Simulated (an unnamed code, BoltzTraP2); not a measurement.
**MgTe: band edges, effective masses and transport**

Wanted: the gap, valleys, effective masses and constant-relaxation-time transport of MgTe.

Calculated with the unnamed code; DFT LDA, scalar-relativistic, plane waves, PAW.

## Step 1: The structure

Symmetry: P6_3/mmc, No. 194, hexagonal system. The conventional cell has a = 4.214 Å, b = 4.214 Å, c = 6.862 Å, α = 90.00°, β = 90.00°, γ = 120.00°. Mg has 6 Te at 2.98 Å nearest. Te has 6 Mg at 2.98 Å nearest. Farther neighbours and most contacts between anions are not listed.

## Step 2: A first look on a coarse mesh

A coarse mesh with broad smearing shows cheaply whether there is a gap and how far the cell is from rest. The later settings follow from it.

input.yaml reads:

```yaml
crystal:
  lattice:
    - [4.214294, 0.0, 0.0]
    - [-2.107147, 3.649686, 0.0]
    - [0.0, 0.0, 6.862112]
  atoms:
    - { symbol: Mg, position: [0.0, 0.0, 0.5] }
    - { symbol: Mg, position: [0.0, 0.0, 0.0] }
    - { symbol: Te, position: [0.333333, 0.666667, 0.25] }
    - { symbol: Te, position: [0.666667, 0.333333, 0.75] }
kpoints:
  mp_grid: { grid: [6, 6, 4] }
hamiltonian:
  xc: lda
scf:
  occupations: { method: gaussian, width: 0.1 }
output:
  forces: true
  stress: true
  eigenvalues: true
```

Launch:

```sh
$ dft run input.yaml --threads 2 --pin off --max-ram 5120MiB --backend cpu --events-out ev --progress --plain --runs-dir out
```

Numbers of over 12 decimals in the logs are rounded to 6 here.

The log of the run:

```text
Warning: the atoms were moved onto the symmetric positions of the space group found under crystal.symmetry.tolerance 1.0e-5 (fractional; no operation is sought that the atoms, as they stand in a round, miss by more than twice it, and no atom is moved by as much as it), and the run uses the moved positions. Before a round's move an operation carried an atom to 4.21e-6 Å from where it should land, the largest such dist [...]
Engine: dft, aarch64-unknown-linux-gnu
Pseudopotentials: kind: paw
Pseudopotential: Mg, paw, valence charge 10, recommended cutoff 420 eV (normal), Mg.paw
Pseudopotential: Te, paw, valence charge 16, recommended cutoff 420 eV (normal), Te.paw
Functional definition: SPW92
  exchange = slater_x
  correlation = pw_c
Crystal: 4 atoms, lattice volume = 105.545 Å³
Basis set: ecut = 420 eV, 2045 PW (Γ)
Bands: 32, of which v1, the nominal top of the filled ones, is band 26 counted from 1 (25 counted from 0)
Symmetry: 24 space group operations
Space group: P63/mmc (ITA 194), of the structure as read, at distance tolerance 4.7e-5 Å
k-points: 21 of 144
Non-local potential: Mg, projectors of the file, l = 0: 3, l = 1: 2, l = 2: 1
Non-local potential: Te, projectors of the file, l = 0: 2, l = 1: 2, l = 2: 2, l = 3: 2
PAW form: soft (Blöchl's): semilocal exchange-correlation on the pseudo side does not see the compensation charge
PAW frozen core: Mg, regenerated for the run's functional, and the local potential with it (the file was generated under x = pbe(κ = 0.804, μ = 0.219515), c = pbe(β = 0.066725))
PAW frozen core: Te, regenerated for the run's functional, and the local potential with it (the file was generated under x = pbe(κ = 0.804, μ = 0.219515), c = pbe(β = 0.066725))
PAW one-centre angular grid: Mg, 110 points (default); XC on 64 Gauss nodes
PAW one-centre angular grid: Te, 590 points (default); XC on 64 Gauss nodes
Initial density: superposition of atomic densities (neutral atoms: chi_scale 0, normalization atom), corrected by the library's trained network
Initial wavefunctions: pseudopotential atomic-orbital guess
Functional: x = slater, c = lda
SCF iter   1: F=—  HF=-17461.007738 eV  |F-HF|=—  |Δ(HF+E_count)|=         —  Δρ=5.40e-3  dr2=1.01e-2  ethr=1.77e-3  ⟨swp⟩=7.0  Hψ=3238  notcnv=0
preconditioner: auto → Resta (q_TF=auto, 2.425 Å⁻¹)  ε∞=3.7  [insulator: Δε(μ)=0.769 eV  Ē_g=8.753 eV  σ=0.100 eV  W_gap=1.00  n_scr=22 (ndim 8)  ℏωp=14.5 eV  f_vac=0.003  D(μ)=0.00/eV (n_scr^D=0)  ε∞_Penn≈3.7]
SCF iter   2: F=—  HF=-17460.998991 eV  |F-HF|=—  |Δ(HF+E_count)|=   8.75e-3  Δρ=2.28e-3  dr2=2.10e-3  ethr=1.95e-5  ⟨swp⟩=2.2  Hψ=1354  notcnv=0  defer=1
SCF iter   3: F=—  HF=-17460.998368 eV  |F-HF|=—  |Δ(HF+E_count)|=   6.23e-4  Δρ=5.61e-4  dr2=2.13e-4  ethr=4.03e-6  ⟨swp⟩=2.9  Hψ=1132  notcnv=0
automatic band count: iteration 3 solves 31 bands in place of 32: the levels show a gap, and the empty bands left out lie too high to hold charge; the band table lists the bands solved (type scf.n_extra_bands for more)
SCF iter   4: F=—  HF=-17460.998361 eV  |F-HF|=—  |Δ(HF+E_count)|=   6.59e-6  Δρ=4.99e-5  dr2=5.66e-6  ethr=4.10e-7  ⟨swp⟩=1.7  Hψ=673  notcnv=0
SCF iter   5: F=—  HF=-17460.998362 eV  |F-HF|=—  |Δ(HF+E_count)|=   1.60e-7  Δρ=1.87e-5  dr2=2.82e-7  ethr=1.09e-8  ⟨swp⟩=2.0  Hψ=1012  notcnv=0
SCF iter   6: F=-17460.998362 eV  HF=-17460.998362 eV  |F-HF|=6.10e-9  |Δ(HF+E_count)|=   3.70e-8  Δρ=4.05e-6  dr2=1.71e-8  ethr=1.92e-10  ⟨swp⟩=8.4  Hψ=3094  notcnv=0
SCF 1 converged in 6 iterations: F = -17460.998362 eV  dr2 = 1.71e-8
  greatest PAW one-centre occupation: 1.000 electrons in one spin orbital (limit 2), on the Mg atom at site 0 (counted from 0), in its partial waves of l = 0
SCF converged after 6 iterations
Free energy (F): -17460.998362 eV
Harris-Foulkes:  -17460.998362 eV  (|F-HF|=6.10e-9)
Internal energy: -17460.998362 eV  (E = F + TS)
E sigma→0 (E₀):  -17460.998362 eV
Fermi energy:    7.774159 eV
--- Per-component energies (eV) ---
  E_band       = -1213.428029
  E_kinetic    = 517.332182
  E_local      = -5630.352360  (includes V_loc(G=0)·N_el)
  E_nonlocal   = -416.206243
  E_hartree    = 2714.372182
  E_xc         = -306.273579
  E_vxc        = -285.944020  (∫ρ·V_xc dr)
  E_paw        = -9564.971685  (= ΣΔE_a)
  E_vpaw       = -826.997161  (= ΣTr[D̂ρ^β])
  E_aug_tail   = -0.000382  (compensation charges beyond the density's cutoff)
  E_ewald      = -4776.556759
  E_core_change = 1.658281  (= ΣΔE_core)
  E_smearing   = -0.000000  (= −TS)
  E_closure    = -0.000000  (closes the sum)
  Σ components = -17460.998362   (vs F -17460.998362, Δ=0.00e0)
--- Forces (eV/Å), atoms counted from 1 ---
  atom   1  Mg    -0.00000000    -0.00000000     0.00000000
  atom   2  Mg    -0.00000000    -0.00000000    -0.00000000
  atom   3  Te    -0.00000000     0.00000000     0.00000000
  atom   4  Te     0.00000000    -0.00000000     0.00000000
  max |Σ_I F_I| component: 4.34e-19 eV/Å
--- Stress (GPa, compression-positive) ---
       -2.536269       0.000000       0.000000
        0.000000      -2.536269       0.000000
        0.000000       0.000000      -2.641699
  P = ⅓ Tr σ = -2.5714 GPa (-25.714 kbar)
--- Band table (eV; the first three rows and the last of 21) ---
  k-point 0: bands = [... 22 lower, 6.8360, 7.2525, 7.2525, 7.4007, 9.0821, 10.3025, 12.5633, 12.7164, ... 1 higher]
  k-point 1: bands = [... 22 lower, 6.9006, 6.9006, 7.1971, 7.1971, 9.8185, 10.3315, 12.4582, 12.4582, ... 1 higher]
  k-point 2: bands = [... 22 lower, 7.0533, 7.0533, 7.0533, 7.0533, 10.2807, 10.2807, 12.3966, 12.3966, ... 1 higher]
  k-point 20: bands = [... 22 lower, 3.8181, 3.8181, 6.7075, 6.7075, 10.6988, 10.6988, 10.8069, 10.8069, ... 1 higher]
```

Elapsed: 2 s, on 2 threads of Arm Neoverse V1, shared host; peak memory 0.36 GiB.

This step gave:

* free energy: -17460.9984 eV
* pressure: -2.571 GPa
* energy per atom: -4365.2496 eV
* volume per atom: 26.39 Å³
* VBM k: 0, 0, 0
* CBM k: 0.3333, 0.3333, 0
* gap on the ground-state mesh: 0.7558 eV
* direct gap on the ground-state mesh: 1.681 eV

The cell starts stretched (-2.6 GPa), and the mesh shows a gap of 0.76 eV.

## Step 3: Relaxation

Gaps and masses hang on the geometry, which is therefore relaxed at this level first.

input.yaml, the sections that differ from step 2:

```yaml
kpoints:
  mp_grid: { grid: [9, 9, 4] }
scf:
  occupations: { method: gaussian, width: 0.02 }
output:
  forces: true
  stress: true
  eigenvalues: true
  write_density: true
  write_potential: true
  elf: true
  volumetric_format: npy
relax:
  adjacent_minimum: "off"
  f_tol: 0.005
  max_steps: 80
  cell: { stress_tol: 0.05 }
# crystal, hamiltonian: as in step 2
```

The log of the run:

```text
[...]
Crystal: 4 atoms, lattice volume = 105.545 Å³
Basis set: ecut = 420 eV, 2045 PW (Γ)
Bands: 32, of which v1, the nominal top of the filled ones, is band 26 counted from 1 (25 counted from 0)
Symmetry: 24 space group operations
[...]
k-points: 36 of 324
[...]
SCF iter   1: F=—  HF=-17461.016165 eV  |F-HF|=—  |Δ(HF+E_count)|=         —  Δρ=5.38e-3  dr2=1.00e-2  ethr=1.77e-3  ⟨swp⟩=7.7  Hψ=5664  notcnv=0  defer=1
[...]
SCF iter   6: F=-17461.006587 eV  HF=-17461.006587 eV  |F-HF|=6.40e-9  |Δ(HF+E_count)|=   6.21e-8  Δρ=3.80e-6  dr2=1.89e-8  ethr=1.92e-10  ⟨swp⟩=13.6  Hψ=9366  notcnv=0
SCF 1 converged in 6 iterations: F = -17461.006587 eV  dr2 = 1.89e-8
[...]
relax step   1: F+E_penalty+E_count = -17461.00658666 eV  Δ(F+E_penalty+E_count) = +0.000e0 eV  max|allowed force component| = 2.458e-18 eV/Å  Δτ_max = 0.0000 Å  P = -2.590 GPa  Ω = 105.545 Å³  (6 SCF iters, dr2 threshold 1.00e-7 eV, accepted)
Crystal: 4 atoms, lattice volume = 97.820 Å³
Basis set: ecut = 420 eV, 1919 PW (Γ)
[...]
iter 1 solved again at ethr=1.32e-5 eV; its pass at ethr=3.10e-3 eV (dr2=6.84e-3 eV) is discarded
[...]
SCF iter   5: F=-17461.047454 eV  HF=-17461.047454 eV  |F-HF|=8.97e-9  |Δ(HF+E_count)|=   5.35e-8  Δρ=8.92e-6  dr2=7.57e-8  ethr=7.69e-10  ⟨swp⟩=11.9  Hψ=10375  notcnv=0
SCF 2 converged in 5 iterations: F = -17461.047454 eV  dr2 = 7.57e-8
  Residual-converged pass: ⟨swp⟩=1.0  Hψ=1296  notcnv=0  max |occ|·‖R‖ = 7.0e-9 eV (tolerance 1.0e-8 eV)  dr2=7.57e-8  dr2_onsite=2.35e-8  max |Δocc| = 4.8e-179
relax step   2: F+E_penalty+E_count = -17461.04745447 eV  Δ(F+E_penalty+E_count) = -4.087e-2 eV  max|allowed force component| = 2.566e-18 eV/Å  Δτ_max = 0.0000 Å  P = +1.180 GPa  Ω = 97.820 Å³  energy of the carried Pulay correction = +1.139e-3 eV  (5 SCF iters, dr2 threshold 4.00e-7 eV, accepted)
Crystal: 4 atoms, lattice volume = 100.114 Å³
Basis set: ecut = 420 eV, 1943 PW (Γ)
[...]
SCF iter   4: F=-17461.054925 eV  HF=-17461.054925 eV  |F-HF|=3.63e-8  |Δ(HF+E_count)|=   1.17e-6  Δρ=1.69e-5  dr2=3.61e-7  ethr=7.69e-10  ⟨swp⟩=10.1  Hψ=9622  notcnv=0
SCF 3 converged in 4 iterations: F = -17461.054925 eV  dr2 = 3.61e-7
relax step   3: F+E_penalty+E_count = -17461.05492475 eV  Δ(F+E_penalty+E_count) = -7.470e-3 eV  max|allowed force component| = 3.614e-18 eV/Å  Δτ_max = 0.0000 Å  P = -0.098 GPa  Ω = 100.114 Å³  energy of the carried Pulay correction = +7.921e-4 eV  (4 SCF iters, dr2 threshold 4.00e-7 eV, accepted)
[...]
relax step   4: F+E_penalty+E_count = -17461.05503735 eV  Δ(F+E_penalty+E_count) = -1.126e-4 eV  max|allowed force component| = 1.735e-18 eV/Å  Δτ_max = 0.0000 Å  P = -0.009 GPa  Ω = 99.942 Å³  energy of the carried Pulay correction = +8.179e-4 eV  (4 SCF iters, dr2 threshold 4.31e-8 eV, accepted)
[...]
SCF iter   5: F=-17461.054230 eV  HF=-17461.054230 eV  |F-HF|=7.28e-12  |Δ(HF+E_count)|=  6.91e-11  Δρ=6.56e-8  dr2=4.08e-12  ethr=1.00e-12  ⟨swp⟩=6.2  Hψ=5521  notcnv=0
SCF 5 converged in 5 iterations: F = -17461.054230 eV  dr2 = 4.08e-12
relax step   5: F+E_penalty+E_count = -17461.05423005 eV  Δ(F+E_penalty+E_count) = +8.073e-4 eV  max|allowed force component| = 1.662e-18 eV/Å  Δτ_max = 0.0000 Å  P = -0.010 GPa  Ω = 99.942 Å³  stress off target by 2.68e-2 GPa  SCF on the basis re-selected at this cell (its energy is not comparable with the rows above)  (5 SCF iters)
basis re-selected at this cell: Δ(F+E_penalty+E_count) = +8.073e-4 eV, ΔP = -0.002 GPa vs the last step (what re-selecting the basis moved, of the pressure what is left beyond the Pulay correction that the steps carried, after the strain that the cell walked since its last selection, with what the two solves' SCF thresholds leave and, on support functions, any second-order correction that the steps lacked; it is no m [...]
SCF converged after 5 iterations
Free energy (F): -17461.054230 eV
[...]
Internal energy: -17461.054230 eV  (E = F + TS)
E sigma→0 (E₀):  -17461.054230 eV
Fermi energy:    8.497435 eV
[...]
--- Stress (GPa, compression-positive) ---
       -0.001949       0.000000      -0.000000
        0.000000      -0.001949       0.000000
       -0.000000       0.000000      -0.026831
  P = ⅓ Tr σ = -0.0102 GPa (-0.102 kbar)
--- Band table (eV; the first three rows and the last of 36) ---
  k-point 0: bands = [... 22 lower, 7.4980, 7.9660, 7.9660, 8.1145, 10.1420, 11.0976, 13.2099, 13.4929, ... 2 higher]
  k-point 1: bands = [... 22 lower, 7.5701, 7.5701, 7.9034, 7.9034, 10.8071, 11.1464, 13.2033, 13.2033, ... 2 higher]
  k-point 2: bands = [... 22 lower, 7.7412, 7.7412, 7.7412, 7.7412, 11.1625, 11.1625, 13.1292, 13.1292, ... 2 higher]
  k-point 35: bands = [... 22 lower, 4.2584, 4.2584, 7.3484, 7.3484, 11.5119, 11.5119, 11.5191, 11.5191, ... 2 higher]
--- Relaxed structure (4 steps of the walk, 4 accepted, 1 SCFs on fresh bases) ---
  F+E_penalty+E_count = -17461.05423005 eV   max|allowed force component| = 1.662e-18 eV/Å   (the final SCF, on the basis selected at the relaxed cell)
  cell:  # Å, volume = 99.9422 Å³
    - [4.136557, 0.0, 0.0]
    - [-2.068279, 3.582364, 0.0]
    - [0.0, 0.0, 6.744350]
  atoms:
    - { symbol: Mg, position: [0, 0, 0.5] }
    - { symbol: Mg, position: [0, 0, 0.0] }
    - { symbol: Te, position: [0.333333, 0.666667, 0.25] }
    - { symbol: Te, position: [0.666667, 0.333333, 0.75] }
```

Run time: 19 s. Hardware: 2 threads; peak memory 0.41 GiB; 37 s of CPU time.

Step by step:

```tsv
step	energy less that of the first step (eV)	largest force component (eV/Å)	pressure (GPa)	volume (Å³)
1	0.0000	0.0000	-2.59	105.55
2	-0.0409	0.0000	1.18	97.82
3	-0.0483	0.0000	-0.10	100.11
4	-0.0484	0.0000	-0.01	99.94
5*	-0.0476	0.0000	-0.01	99.94
```

Relaxation steps marked * repeat the geometry before them on a plane-wave basis chosen anew for their cell, so energy and pressure can jump there.

The run keeps the 24 symmetry operations that it works with, so distortions that break them were not tested.

```tsv
conventional cell, symmetrised	before	after	change
a (Å)	4.214	4.137	-1.8 %
b (Å)	4.214	4.137	-1.8 %
c (Å)	6.862	6.744	-1.7 %
volume (Å³/atom)	26.39	24.99	-5.3 %
```

Final coordinates:

```xyz
4
Lattice="4.1366 0.0000 0.0000 -2.0683 3.5824 0.0000 0.0000 0.0000 6.7444" Properties=species:S:1:pos:R:3 pbc="T T T"
Mg    0.0000    0.0000    3.3722
Mg    0.0000    0.0000    0.0000
Te    0.0000    2.3882    1.6861
Te    2.0683    1.1941    5.0583
```

This step gave:

- free energy: -17461.0542 eV
- pressure: -0.01024 GPa
- energy per atom: -4365.2636 eV
- volume per atom: 24.99 Å³
- gap on the ground-state mesh: 0.7663 eV
- direct gap on the ground-state mesh: 2.028 eV

ELF in the ac plane at fractional y = 1.000, with atoms of Mg within 0.2 Å of it. It is the smooth field of the valence electrons, not physical close to the nuclei.

Ten even steps from '0' (0.05) to '9' (0.67), each cell a mean:
```
45201222220045
53004666653014
00148999987300
01369999998620
12479999998632
12479998999632
11479999998631
00158999997400
31016777774102
55202333331035
25301111110054
45201222220045
53004666653014
00148999987300
01369999998620
12479999999632
12479998999632
11479999998631
00158999997400
31016777774102
55202333331035
25301111110054
```
Columns run along a (4.1 Å), rows up along c (6.7 Å). Atoms in or near the plane, at fractional coordinates: Mg at (0.00, 0.50), Mg at (0.00, 0.00).

Electrostatic potential energy in the ac plane at fractional y = 1.000, with atoms of Mg within 0.2 Å of it. With pseudopotentials it is smooth inside the atoms' cores, unlike the true potential.

Ten even steps from '0' (-58 eV) to '9' (11 eV), each cell a mean:
```
01689999999840
35789999999864
88999999999988
99999999999999
99999999999999
99999999999999
99999999999999
88999999999998
56899999999976
02689999999851
00589999999730
01689999999840
35789999999864
88999999999988
99999999999999
99999999999999
99999999999999
99999999999999
88999999999998
56899999999976
02689999999851
00589999999730
```
Columns run along a (4.1 Å; values clipped at the 3rd and 97th percentile), rows up along c (6.7 Å). Atoms in or near the plane, at fractional coordinates: Mg at (0.00, 0.50), Mg at (0.00, 0.00).

Valence density in the ac plane at fractional y = 1.000, with atoms of Mg within 0.2 Å of it. It is the smooth field of the valence electrons, not physical close to the nuclei.

Values in e/Å³, 22 rows by 14 columns, each cell a mean:
```
17  8  1  0  0  0  0  0  0  0  0  0  3 11
 4  2  0  0  0  0  0  0  0  0  0  0  1  2
 0  0  0  0  0  0  0  0  0  0  0  0  0  0
 0  0  0  0  0  0  0  0  0  0  0  0  0  0
 0  0  0  0  0  0  0  0  0  0  0  0  0  0
 0  0  0  0  0  0  0  0  0  0  0  0  0  0
 0  0  0  0  0  0  0  0  0  0  0  0  0  0
 0  0  0  0  0  0  0  0  0  0  0  0  0  0
 1  1  0  0  0  0  0  0  0  0  0  0  0  1
12  6  1  0  0  0  0  0  0  0  0  0  2  8
26 13  1  0  0  0  0  0  0  0  0  0  4 17
17  8  1  0  0  0  0  0  0  0  0  0  3 11
 4  2  0  0  0  0  0  0  0  0  0  0  1  2
 0  0  0  0  0  0  0  0  0  0  0  0  0  0
 0  0  0  0  0  0  0  0  0  0  0  0  0  0
 0  0  0  0  0  0  0  0  0  0  0  0  0  0
 0  0  0  0  0  0  0  0  0  0  0  0  0  0
 0  0  0  0  0  0  0  0  0  0  0  0  0  0
 0  0  0  0  0  0  0  0  0  0  0  0  0  0
 1  1  0  0  0  0  0  0  0  0  0  0  0  1
12  6  1  0  0  0  0  0  0  0  0  0  2  8
26 13  1  0  0  0  0  0  0  0  0  0  4 17
```
Columns run along a (4.1 Å), rows up along c (6.7 Å). Atoms in or near the plane, at fractional coordinates: Mg at (0.00, 0.50), Mg at (0.00, 0.00).

(Part 1 of 3 ends here.)

[Launcher and loader lines and one remark on files are left out of these logs.]

[Logs are printed without paths, hosts, clocks, repeated set-up lines and the standing remarks that a program may print on its own settings, such as how far it seeks lower states.]

[Hosts, paths, dates, database ids (printed as entryN), source tags and the programs' standing remarks are cut or masked in the printed files.]
